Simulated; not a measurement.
# Preparing LaOF (P4/nmm) as a host crystal

Aim: the runs on the perfect crystal LaOF (P4/nmm) that a defect calculation needs first.

Program: an electronic-structure code. Level of theory: plane-wave PAW DFT, LDA; single point of the host's primitive cell on a dense mesh, in the first sound run; inputs show where later runs differ. Results are calculated unless marked as measured.

**1. Starting point**

The structure is tetragonal, space group P4/nmm (No. 129). Conventional cell: a = 4.001 Å, b = 4.001 Å, c = 5.712 Å, α = 90.00°, β = 90.00°, γ = 90.00°. La has 4 O at 2.36 Å and 4 F at 2.57 Å nearest. Nearest to O lie 4 La at 2.36 Å. Nearest to F lie 4 La at 2.57 Å. Farther neighbours and most contacts between anions are not listed.

**2. Primitive cell on a dense mesh**

A dense mesh gives the host's converged energy, against which the supercell's sampling is tested.

The input, dense/input.yaml:

```yaml
crystal:
  lattice:
    - [4.0011947853, 0.0, 0.0]
    - [0.0, 4.0011947853, 0.0]
    - [0.0, 0.0, 5.7121769941]
  atoms:
    - { symbol: La, position: [0.5, 0.0, 0.7180017732] }
    - { symbol: La, position: [0.0, 0.5, 0.2819982268] }
    - { symbol: O, position: [0.0, 0.0, 0.5] }
    - { symbol: O, position: [0.5, 0.5, 0.5] }
    - { symbol: F, position: [0.5, 0.5, 0.0] }
    - { symbol: F, position: [0.0, 0.0, 0.0] }
basis:
  ecutwfc: 420
  xc_grid: 2
hamiltonian:
  xc: lda
kpoints:
  mp_grid: { grid: [7, 7, 5] }
scf:
  occupations: { method: fermi_dirac, width: 0.01 }
  max_iter: 80
```

Command:

```
$ dft run input.yaml --threads 4 --pin off --max-ram 7536MiB --backend cpu --events-out ev --progress --plain --runs-dir out
```

Numbers of over 12 decimals in the logs are rounded to 6 here.

The log of the run:

```text
Engine: dft, x86_64-unknown-linux-gnu
Pseudopotentials: kind: paw
Pseudopotential: La, paw, valence charge 11, recommended cutoff 420 eV (normal), La.paw
Pseudopotential: O, paw, valence charge 6, recommended cutoff 420 eV (normal), O.paw
Pseudopotential: F, paw, valence charge 7, recommended cutoff 420 eV (normal), F.paw
Functional definition: SPW92
  exchange = slater_x
  correlation = pw_c
Crystal: 6 atoms, lattice volume = 91.449 Å³
Basis set: ecut = 420 eV, 1803 PW (Γ), exchange–correlation on 54×54×80 points (8 copies of the dense FFT grid, shifted against one another)
Bands: 30, of which v1, the nominal top of the filled ones, is band 24 counted from 1 (23 counted from 0)
Symmetry: 16 space group operations
Space group: P4/nmm (ITA 129), of the structure as read, at distance tolerance 4.5e-5 Å
k-points: 30 of 245
Non-local potential: La, projectors of the file, l = 0: 3, l = 1: 2, l = 2: 2, l = 3: 3
Non-local potential: O, projectors of the file, l = 0: 2, l = 1: 2, l = 2: 1
Non-local potential: F, projectors of the file, l = 0: 2, l = 1: 2, l = 2: 1
PAW form: soft (Blöchl's): semilocal exchange-correlation on the pseudo side does not see the compensation charge
PAW frozen core: La, regenerated for the run's functional, and the local potential with it (the file was generated under x = pbe(κ = 0.804, μ = 0.219515), c = pbe(β = 0.066725))
PAW frozen core: O, regenerated for the run's functional, and the local potential with it (the file was generated under x = pbe(κ = 0.804, μ = 0.219515), c = pbe(β = 0.066725))
PAW frozen core: F, regenerated for the run's functional, and the local potential with it (the file was generated under x = pbe(κ = 0.804, μ = 0.219515), c = pbe(β = 0.066725))
PAW one-centre angular grid: La, 590 points (default); XC on 64 Gauss nodes
PAW one-centre angular grid: O, 110 points (default); XC on 64 Gauss nodes
PAW one-centre angular grid: F, 110 points (default); XC on 64 Gauss nodes
Initial density: superposition of atomic densities (neutral atoms: chi_scale 0, normalization atom), corrected by the library's trained network
Initial wavefunctions: pseudopotential atomic-orbital guess
Functional: x = slater, c = lda
SCF iter   1: F=—  HF=-14863.291895 eV  |F-HF|=—  |Δ(HF+E_count)|=         —  Δρ=1.80e-2  dr2=2.53e-1  ethr=1.77e-3  ⟨swp⟩=7.0  Hψ=4099  notcnv=0
preconditioner: auto → Resta (q_TF=auto, 2.450 Å⁻¹)  ε∞=4.7  [insulator: Δε(μ)=4.344 eV  Ē_g=13.327 eV  σ=0.010 eV  W_gap=1.00  n_scr=20 (ndim 8)  ℏωp=25.8 eV  f_vac=0.070  D(μ)=0.00/eV (n_scr^D=0)  ε∞_Penn≈4.7]
SCF iter   2: F=—  HF=-14863.235551 eV  |F-HF|=—  |Δ(HF+E_count)|=   5.63e-2  Δρ=6.15e-3  dr2=1.65e-2  ethr=5.26e-4  ⟨swp⟩=3.9  Hψ=2084  notcnv=0  defer=47
SCF iter   3: F=—  HF=-14863.231601 eV  |F-HF|=—  |Δ(HF+E_count)|=   3.95e-3  Δρ=2.04e-3  dr2=2.52e-3  ethr=3.43e-5  ⟨swp⟩=3.9  Hψ=1739  notcnv=0  defer=17
automatic band count: iteration 3 solves 29 bands in place of 30: the levels show a gap, and the empty bands left out lie too high to hold charge; the band table lists the bands solved (type scf.n_extra_bands for more)
SCF iter   4: F=—  HF=-14863.231231 eV  |F-HF|=—  |Δ(HF+E_count)|=   3.70e-4  Δρ=1.11e-3  dr2=8.54e-4  ethr=5.24e-6  ⟨swp⟩=2.6  Hψ=1648  notcnv=0  defer=17
SCF iter   5: F=—  HF=-14863.231039 eV  |F-HF|=—  |Δ(HF+E_count)|=   1.92e-4  Δρ=1.76e-4  dr2=4.73e-5  ethr=1.78e-6  ⟨swp⟩=2.2  Hψ=1567  notcnv=0  defer=17
SCF iter   6: F=—  HF=-14863.231054 eV  |F-HF|=—  |Δ(HF+E_count)|=   1.44e-5  Δρ=5.08e-5  dr2=1.97e-6  ethr=9.86e-8  ⟨swp⟩=2.3  Hψ=1592  notcnv=0  defer=17
SCF iter   7: F=-14863.231054 eV  HF=-14863.231054 eV  |F-HF|=8.18e-8  |Δ(HF+E_count)|=   8.77e-7  Δρ=9.49e-6  dr2=5.68e-8  ethr=2.08e-10  ⟨swp⟩=2.0  Hψ=2563  notcnv=0
SCF 1 converged in 7 iterations: F = -14863.231054 eV  dr2 = 5.68e-8
  greatest PAW one-centre occupation: 0.974 electrons in one spin orbital (limit 2), on the La atom at site 1 (counted from 0), in its partial waves of l = 0
SCF converged after 7 iterations
Free energy (F): -14863.231054 eV
Harris-Foulkes:  -14863.231054 eV  (|F-HF|=8.18e-8)
Internal energy: -14863.231054 eV  (E = F + TS)
E sigma→0 (E₀):  -14863.231054 eV
Fermi energy:    10.740475 eV
--- Per-component energies (eV) ---
  E_band       = -74.364440
  E_kinetic    = 1149.740652
  E_local      = -2392.627988  (includes V_loc(G=0)·N_el)
  E_nonlocal   = 451.802215
  E_hartree    = 874.535106
  E_xc         = -581.731436
  E_vxc        = -688.447505  (∫ρ·V_xc dr)
  E_paw        = -11158.762521  (= ΣΔE_a)
  E_vpaw       = -343.912201  (= ΣTr[D̂ρ^β])
  E_aug_tail   = 0.008958  (compensation charges beyond the density's cutoff)
  E_ewald      = -3207.261819
  E_core_change = 1.065779  (= ΣΔE_core)
  E_smearing   = -0.000000  (= −TS)
  E_closure    = -0.000000  (closes the sum)
  Σ components = -14863.231054   (vs F -14863.231054, Δ=0.00e0)
```

Wall time 0.97 s (4 threads of Intel Xeon Platinum 8488C (Sapphire Rapids), shared host); peak memory 0.47 GiB; 3.2 s of CPU time.

**3. Self-consistent run**

This step: plane-wave PAW DFT, LDA; single point of the defect-free supercell, a test of its k-points.

System of this step: LaOF (P4/nmm). The cell holds 96 atoms: 32 La, 32 O and 32 F. Its edges and angles: a = 11.317 Å, b = 11.317 Å, c = 11.424 Å, α = 90.0°, β = 90.0°, γ = 90.0°.

The input, pristine.sampling/input.yaml:

```yaml
crystal:
  lattice:
    - [8.0023895707, 8.0023895707, 0.0]
    - [-8.0023895707, 8.0023895707, 0.0]
    - [0.0, 0.0, 11.4243539881]
  atoms:
    - { symbol: La, position: [0.125, 0.375, 0.3590008866] }
    - { symbol: La, position: [0.375, 0.125, 0.3590008866] }
    - { symbol: La, position: [0.125, 0.125, 0.1409991134] }
    - { symbol: La, position: [0.375, 0.375, 0.1409991134] }
    - { symbol: O, position: [0.0, 0.0, 0.25] }
    - { symbol: O, position: [0.25, 0.25, 0.25] }
    - { symbol: O, position: [0.0, 0.25, 0.25] }
    - { symbol: O, position: [0.25, 0.0, 0.25] }
    - { symbol: F, position: [0.0, 0.25, 0.0] }
    - { symbol: F, position: [0.25, 0.0, 0.0] }
    - { symbol: F, position: [0.0, 0.0, 0.0] }
    - { symbol: F, position: [0.25, 0.25, 0.0] }
    - { symbol: La, position: [0.125, 0.375, 0.8590008866] }
    - { symbol: La, position: [0.375, 0.125, 0.8590008866] }
    - { symbol: La, position: [0.125, 0.125, 0.6409991134] }
    - { symbol: La, position: [0.375, 0.375, 0.6409991134] }
    - { symbol: O, position: [0.0, 0.0, 0.75] }
    - { symbol: O, position: [0.25, 0.25, 0.75] }
    - { symbol: O, position: [0.0, 0.25, 0.75] }
    - { symbol: O, position: [0.25, 0.0, 0.75] }
    - { symbol: F, position: [0.0, 0.25, 0.5] }
    - { symbol: F, position: [0.25, 0.0, 0.5] }
    - { symbol: F, position: [0.0, 0.0, 0.5] }
    - { symbol: F, position: [0.25, 0.25, 0.5] }
    - { symbol: La, position: [0.125, 0.875, 0.3590008866] }
    - { symbol: La, position: [0.375, 0.625, 0.3590008866] }
    - { symbol: La, position: [0.125, 0.625, 0.1409991134] }
    - { symbol: La, position: [0.375, 0.875, 0.1409991134] }
    - { symbol: O, position: [0.0, 0.5, 0.25] }
    - { symbol: O, position: [0.25, 0.75, 0.25] }
[... 60 atom lines left out ...]
    - { symbol: O, position: [0.5, 0.75, 0.75] }
    - { symbol: O, position: [0.75, 0.5, 0.75] }
    - { symbol: F, position: [0.5, 0.75, 0.5] }
    - { symbol: F, position: [0.75, 0.5, 0.5] }
    - { symbol: F, position: [0.5, 0.5, 0.5] }
    - { symbol: F, position: [0.75, 0.75, 0.5] }
basis:
  ecutwfc: 420
  xc_grid: 2
hamiltonian:
  xc: lda
kpoints:
  mp_grid: { grid: [1, 1, 1] }
scf:
  occupations: { method: fermi_dirac, width: 0.01 }
  max_iter: 80
```

The log of the run:

```text
[...]
Crystal: 96 atoms, lattice volume = 1463.191 Å³
Basis set: ecut = 420 eV, 28555 PW (Γ), exchange–correlation on 160×160×160 points (8 copies of the dense FFT grid, shifted against one another)
Bands: 480, of which v1, the nominal top of the filled ones, is band 384 counted from 1 (383 counted from 0)
Symmetry: 256 space group operations
[...]
k-points: 1
[...]
SCF iter   1: F=—  HF=-237812.447261 eV  |F-HF|=—  |Δ(HF+E_count)|=         —  Δρ=1.77e-2  dr2=3.91e0  ethr=1.77e-3  ⟨swp⟩=10.0  Hψ=1956  notcnv=0
[...]
SCF iter   8: F=-237811.501823 eV  HF=-237811.501823 eV  |F-HF|=1.95e-9  |Δ(HF+E_count)|=   1.68e-6  Δρ=2.00e-6  dr2=4.66e-8  ethr=1.30e-10  ⟨swp⟩=2.0  Hψ=833  notcnv=0
SCF 1 converged in 8 iterations: F = -237811.501823 eV  dr2 = 4.66e-8
[...]
SCF converged after 8 iterations
Free energy (F): -237811.501823 eV
[...]
Internal energy: -237811.501823 eV  (E = F + TS)
E sigma→0 (E₀):  -237811.501823 eV
Fermi energy:    10.750655 eV
[...]
```

Elapsed: 8.8 s, on 4 threads; peak memory 2.2 GiB.

This step gave:

* energy over dense mesh: 0.002032 eV/atom

**4. Defect free supercell relaxed from its symmetric sites**

This cell, the one that will hold the defects, is built from the relaxed host. Its coarser k-points can move the atoms a little, so it is relaxed from the symmetric sites, as the reference for the test of stability.

This step: plane-wave PAW DFT, LDA; relaxation of the defect-free supercell from its symmetric sites.

pristine.symmetric/input.yaml, as its differences from pristine.sampling/input.yaml of step 3:

```diff
@@ -53 +53,12 @@
   max_iter: 80
+output:
+  forces: true
+relax:
+  f_tol: 0.01
+  max_steps: 60
+  escape_saddle: false
+checkpoint:
+  write: "../pristine.symmetric.run"
+  compress: false
+  write_wavefunctions: false
+  write_every: 100000
```

The log of the run:

```text
[... repeated set-up lines and file paths are left out, and long positions are rounded to six places ...]
[...]
Crystal: 96 atoms, lattice volume = 1463.191 Å³
Basis set: ecut = 420 eV, 28555 PW (Γ), exchange–correlation on 160×160×160 points (8 copies of the dense FFT grid, shifted against one another)
Bands: 480, of which v1, the nominal top of the filled ones, is band 384 counted from 1 (383 counted from 0)
Symmetry: 256 space group operations
[...]
k-points: 1
[...]
SCF iter   1: F=—  HF=-237812.447261 eV  |F-HF|=—  |Δ(HF+E_count)|=         —  Δρ=1.77e-2  dr2=3.91e0  ethr=1.77e-3  ⟨swp⟩=10.0  Hψ=1956  notcnv=0
[...]
SCF iter   7: F=-237811.501823 eV  HF=-237811.501821 eV  |F-HF|=1.51e-6  |Δ(HF+E_count)|=   1.23e-5  Δρ=1.20e-5  dr2=1.30e-6  ethr=3.26e-10  ⟨swp⟩=2.0  Hψ=1653  notcnv=0
SCF 1 converged in 7 iterations: F = -237811.501823 eV  dr2 = 1.30e-6
[...]
relax step   1: F+E_penalty+E_count = -237811.50182293 eV  Δ(F+E_penalty+E_count) = +0.000e0 eV  max|allowed force component| = 9.679e-3 eV/Å  Δτ_max = 0.0000 Å  (7 SCF iters, dr2 threshold 2.50e-6 eV, accepted)
[...]
iter 1 solved again at ethr=1.69e-10 eV; its pass at ethr=3.10e-3 eV (dr2=1.30e-6 eV) is discarded
[...]
SCF iter   4: F=-237811.501823 eV  HF=-237811.501823 eV  |F-HF|=2.10e-9  |Δ(HF+E_count)|=   1.25e-8  Δρ=6.91e-7  dr2=9.88e-9  ethr=1.30e-11  ⟨swp⟩=4.0  Hψ=1323  notcnv=0
SCF 2 converged in 4 iterations: F = -237811.501823 eV  dr2 = 9.88e-9
relax step   2: F+E_penalty+E_count = -237811.50182306 eV  Δ(F+E_penalty+E_count) = -1.271e-7 eV  max|allowed force component| = 9.649e-3 eV/Å  Δτ_max = 0.0000 Å  (4 SCF iters, accepted)
SCF converged after 4 iterations
Free energy (F): -237811.501823 eV
[...]
Internal energy: -237811.501823 eV  (E = F + TS)
E sigma→0 (E₀):  -237811.501823 eV
Fermi energy:    10.750655 eV
[...]
--- Forces (eV/Å), atoms counted from 1 ---
  atom   1  La    -0.00000000    -0.00000000    -0.00964880
  atom   2  La    -0.00000000    -0.00000000    -0.00964880
  atom   3  La    -0.00000000    -0.00000000     0.00964880
  atom   4  La    -0.00000000     0.00000000     0.00964880
  atom   5  O      0.00000000     0.00000000     0.00000000
  atom   6  O      0.00000000    -0.00000000     0.00000000
  atom   7  O      0.00000000     0.00000000     0.00000000
  atom   8  O      0.00000000    -0.00000000     0.00000000
  atom   9  F     -0.00000000    -0.00000000    -0.00000000
  atom  10  F     -0.00000000     0.00000000     0.00000000
  atom  11  F     -0.00000000    -0.00000000    -0.00000000
  atom  12  F      0.00000000     0.00000000     0.00000000
  atom  13  La    -0.00000000    -0.00000000    -0.00964880
  atom  14  La    -0.00000000    -0.00000000    -0.00964880
  atom  15  La     0.00000000    -0.00000000     0.00964880
  atom  16  La    -0.00000000     0.00000000     0.00964880
  atom  17  O      0.00000000    -0.00000000     0.00000000
  atom  18  O     -0.00000000    -0.00000000     0.00000000
  atom  19  O      0.00000000    -0.00000000     0.00000000
  atom  20  O      0.00000000     0.00000000     0.00000000
  atom  21  F     -0.00000000    -0.00000000     0.00000000
  atom  22  F     -0.00000000     0.00000000    -0.00000000
  atom  23  F     -0.00000000    -0.00000000     0.00000000
  atom  24  F     -0.00000000    -0.00000000    -0.00000000
  atom  25  La    -0.00000000     0.00000000    -0.00964880
  atom  26  La     0.00000000     0.00000000    -0.00964880
  atom  27  La    -0.00000000     0.00000000     0.00964880
  atom  28  La    -0.00000000    -0.00000000     0.00964880
  atom  29  O     -0.00000000     0.00000000     0.00000000
  atom  30  O     -0.00000000     0.00000000    -0.00000000
  atom  31  O      0.00000000     0.00000000     0.00000000
  atom  32  O      0.00000000    -0.00000000    -0.00000000
  atom  33  F     -0.00000000    -0.00000000    -0.00000000
  atom  34  F     -0.00000000    -0.00000000     0.00000000
  atom  35  F     -0.00000000    -0.00000000    -0.00000000
  atom  36  F     -0.00000000    -0.00000000     0.00000000
  atom  37  La    -0.00000000    -0.00000000    -0.00964880
  atom  38  La     0.00000000     0.00000000    -0.00964880
  atom  39  La    -0.00000000    -0.00000000     0.00964880
  atom  40  La    -0.00000000    -0.00000000     0.00964880
[...]
atom  85  La    -0.00000000     0.00000000    -0.00964880
  atom  86  La    -0.00000000     0.00000000    -0.00964880
  atom  87  La     0.00000000     0.00000000     0.00964880
  atom  88  La     0.00000000     0.00000000     0.00964880
  atom  89  O     -0.00000000     0.00000000    -0.00000000
  atom  90  O     -0.00000000    -0.00000000     0.00000000
  atom  91  O      0.00000000    -0.00000000    -0.00000000
  atom  92  O      0.00000000     0.00000000     0.00000000
  atom  93  F     -0.00000000    -0.00000000    -0.00000000
  atom  94  F      0.00000000    -0.00000000     0.00000000
  atom  95  F     -0.00000000    -0.00000000     0.00000000
  atom  96  F      0.00000000    -0.00000000     0.00000000
  max |Σ_I F_I| component: 3.47e-18 eV/Å
--- Relaxed structure (2 steps of the walk, 2 accepted, 0 SCFs on fresh bases) ---
  F+E_penalty+E_count = -237811.50182306 eV   max|allowed force component| = 9.649e-3 eV/Å
  atoms:
    - { symbol: La, position: [0.125, 0.375, 0.3590008866] }
    - { symbol: La, position: [0.375, 0.125, 0.3590008866] }
    - { symbol: La, position: [0.125, 0.125, 0.1409991134] }
    - { symbol: La, position: [0.375000, 0.375000, 0.1409991134] }
    - { symbol: O, position: [0.0, 0.0, 0.25] }
    - { symbol: O, position: [0.25, 0.25, 0.25] }
    - { symbol: O, position: [0.0, 0.25, 0.25] }
    - { symbol: O, position: [0.25, 0.0, 0.25] }
    - { symbol: F, position: [0.0, 0.25, 0.0] }
    - { symbol: F, position: [0.25, 0.0, 0.0] }
    - { symbol: F, position: [0.0, 0.0, 0.0] }
    - { symbol: F, position: [0.25, 0.25, 0.0] }
    - { symbol: La, position: [0.125, 0.375, 0.859001] }
    - { symbol: La, position: [0.375, 0.125, 0.859001] }
    - { symbol: La, position: [0.125, 0.125, 0.6409991134] }
    - { symbol: La, position: [0.375000, 0.375000, 0.6409991134] }
    - { symbol: O, position: [0.0, 0.0, 0.75] }
    - { symbol: O, position: [0.25, 0.25, 0.75] }
    - { symbol: O, position: [0.0, 0.25, 0.75] }
    - { symbol: O, position: [0.25, 0.0, 0.75] }
    - { symbol: F, position: [0.0, 0.25, 0.5] }
    - { symbol: F, position: [0.25, 0.0, 0.5] }
    - { symbol: F, position: [0.0, 0.0, 0.5] }
    - { symbol: F, position: [0.25, 0.25, 0.5] }
    - { symbol: La, position: [0.125, 0.875, 0.3590008866] }
    - { symbol: La, position: [0.375, 0.625, 0.3590008866] }
    - { symbol: La, position: [0.125000, 0.625000, 0.1409991134] }
    - { symbol: La, position: [0.375, 0.875, 0.1409991134] }
    - { symbol: O, position: [0.0, 0.5, 0.25] }
    - { symbol: O, position: [0.25, 0.75, 0.25] }
    - { symbol: O, position: [0.0, 0.750000, 0.25] }
    - { symbol: O, position: [0.250000, 0.5, 0.25] }
    - { symbol: F, position: [0.0, 0.750000, 0.0] }
    - { symbol: F, position: [0.250000, 0.5, 0.0] }
    - { symbol: F, position: [0.0, 0.5, 0.0] }
    - { symbol: F, position: [0.25, 0.75, 0.0] }
    - { symbol: La, position: [0.125, 0.875, 0.859001] }
    - { symbol: La, position: [0.375, 0.625, 0.859001] }
    - { symbol: La, position: [0.125000, 0.625000, 0.6409991134] }
    - { symbol: La, position: [0.375, 0.875, 0.6409991134] }
    - { symbol: O, position: [0.0, 0.5, 0.75] }
    - { symbol: O, position: [0.25, 0.75, 0.75] }
    - { symbol: O, position: [0.0, 0.750000, 0.75] }
    - { symbol: O, position: [0.250000, 0.5, 0.75] }
    - { symbol: F, position: [0.0, 0.750000, 0.5] }
    - { symbol: F, position: [0.250000, 0.5, 0.5] }
    - { symbol: F, position: [0.0, 0.5, 0.5] }
    - { symbol: F, position: [0.25, 0.75, 0.5] }
    - { symbol: La, position: [0.625, 0.375, 0.3590008866] }
    - { symbol: La, position: [0.875, 0.125, 0.3590008866] }
    - { symbol: La, position: [0.625000, 0.125000, 0.1409991134] }
    - { symbol: La, position: [0.875, 0.375, 0.1409991134] }
    - { symbol: O, position: [0.5, 0.0, 0.25] }
    - { symbol: O, position: [0.75, 0.25, 0.25] }
    - { symbol: O, position: [0.5, 0.250000, 0.25] }
    - { symbol: O, position: [0.750000, 0.0, 0.25] }
    - { symbol: F, position: [0.5, 0.250000, 0.0] }
    - { symbol: F, position: [0.750000, 0.0, 0.0] }
    - { symbol: F, position: [0.5, 0.0, 0.0] }
    - { symbol: F, position: [0.75, 0.25, 0.0] }
    - { symbol: La, position: [0.625, 0.375, 0.859001] }
    - { symbol: La, position: [0.875, 0.125, 0.859001] }
    - { symbol: La, position: [0.625000, 0.125000, 0.6409991134] }
    - { symbol: La, position: [0.875, 0.375, 0.6409991134] }
    - { symbol: O, position: [0.5, 0.0, 0.75] }
    - { symbol: O, position: [0.75, 0.25, 0.75] }
    - { symbol: O, position: [0.5, 0.250000, 0.75] }
    - { symbol: O, position: [0.750000, 0.0, 0.75] }
    - { symbol: F, position: [0.5, 0.250000, 0.5] }
    - { symbol: F, position: [0.750000, 0.0, 0.5] }
    - { symbol: F, position: [0.5, 0.0, 0.5] }
    - { symbol: F, position: [0.75, 0.25, 0.5] }
    - { symbol: La, position: [0.625000, 0.875000, 0.3590008866] }
    - { symbol: La, position: [0.875000, 0.625000, 0.3590008866] }
    - { symbol: La, position: [0.625000, 0.625000, 0.1409991134] }
    - { symbol: La, position: [0.875, 0.875, 0.1409991134] }
    - { symbol: O, position: [0.5, 0.5, 0.25] }
    - { symbol: O, position: [0.750000, 0.750000, 0.25] }
    - { symbol: O, position: [0.500000, 0.750000, 0.25] }
    - { symbol: O, position: [0.750000, 0.500000, 0.25] }
    - { symbol: F, position: [0.500000, 0.750000, 0.0] }
    - { symbol: F, position: [0.750000, 0.500000, 0.0] }
    - { symbol: F, position: [0.5, 0.5, 0.0] }
    - { symbol: F, position: [0.750000, 0.750000, 0.0] }
    - { symbol: La, position: [0.625000, 0.875000, 0.859001] }
    - { symbol: La, position: [0.875000, 0.625000, 0.859001] }
    - { symbol: La, position: [0.625000, 0.625000, 0.6409991134] }
    - { symbol: La, position: [0.875, 0.875, 0.6409991134] }
    - { symbol: O, position: [0.5, 0.5, 0.75] }
    - { symbol: O, position: [0.750000, 0.750000, 0.75] }
    - { symbol: O, position: [0.500000, 0.750000, 0.75] }
    - { symbol: O, position: [0.750000, 0.500000, 0.75] }
    - { symbol: F, position: [0.500000, 0.750000, 0.5] }
    - { symbol: F, position: [0.750000, 0.500000, 0.5] }
    - { symbol: F, position: [0.5, 0.5, 0.5] }
    - { symbol: F, position: [0.750000, 0.750000, 0.5] }
```

Elapsed: 14 s, on 4 threads; peak memory 2.2 GiB; 52 s of CPU time.

Hardly anything moved in the relaxation; the energy changed by under 0.2 meV an atom.

[end of part 1 of 2]

[Logs are printed without paths, hosts, clocks, repeated set-up lines and the standing remarks that a program may print on its own settings, such as how far it seeks lower states.]

[Hosts, paths, dates, database ids (printed as entryN), source tags and the programs' standing remarks are cut or masked in the printed files.]

[Runs of the host that timed out are not shown.]

[For some hosts the program warned that the k-mesh of the response run may be too coarse for force constants and the static dielectric constant; such warnings are not always shown.]
